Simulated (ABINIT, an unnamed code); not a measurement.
An input for ABINIT 10.8.3 (Mg2Ge (Fm-3m)):

```
acell 3*1.0 Angstrom
rprim 
  0.000000000000 3.189000000000 3.189000000000
  3.189000000000 0.000000000000 3.189000000000
  3.189000000000 3.189000000000 -0.000000000000
ntypat 2
znucl 12 32
natom 3
typat 1 1 2
xred 
  0.250000000000 0.250000000000 0.250000000000
  0.750000000000 0.750000000000 0.750000000000
  0.000000000000 0.000000000000 0.000000000000
pp_dirpath "pseudos"
pseudos "Mg.upf, Ge.upf"
ecut 56
ngkpt 4 4 4
nshiftk 1
shiftk 0 0 0
kptopt 1
chksymbreak 0
istwfk *1
occopt 1
irdwfk 1
optdriver 3
nband 190
ecuteps 6.5
inclvkb 2
awtr 1
symchi 1
gwcalctyp 2
nfreqre 16
freqremax 40 eV
nfreqim 8
spmeth 1
nomegasf 120
indata_prefix "in"
outdata_prefix "out"
tmpdata_prefix "tmp"
```

The database entry behind the starting cell differs from later determinations by our own check (0.1 to 0.3 % short, probably kX units), so it need not match the best structure at ambient conditions.

```sh
OMP_NUM_THREADS=1 mpirun -n 8 abinit run.abi > log
```

**Question.** Estimate wall time and host memory on 8 MPI ranks of Arm Neoverse V1, shared host.

It took 3.2 min; on shared hardware allow 97 s to 6.5 min. Peak host memory was 5.6 GiB.

[Paths, hosts, dates, memory and timing lines, banners, echoed tables and standing remarks are left out of the program output.]

[Logs are printed without paths, hosts, clocks, repeated set-up lines and the standing remarks that a program may print on its own settings, such as how far it seeks lower states.]

[Runs of the session that timed out or met a known fault of the program may be left out.]

[Hosts, paths, dates, database ids (printed as entryN), source tags and the programs' standing remarks are cut or masked in the printed files.]

[G0W0 gaps are taken among the corrected bands and points alone; a level outside them can change the order at an edge.]

[Where the unnamed code stands beside ABINIT at settings called matched, ABINIT's density can come from a denser mesh and the files from another edition; pairs whose starting gaps differed by over 0.03 eV were left out, so agreement reads better than it is.]
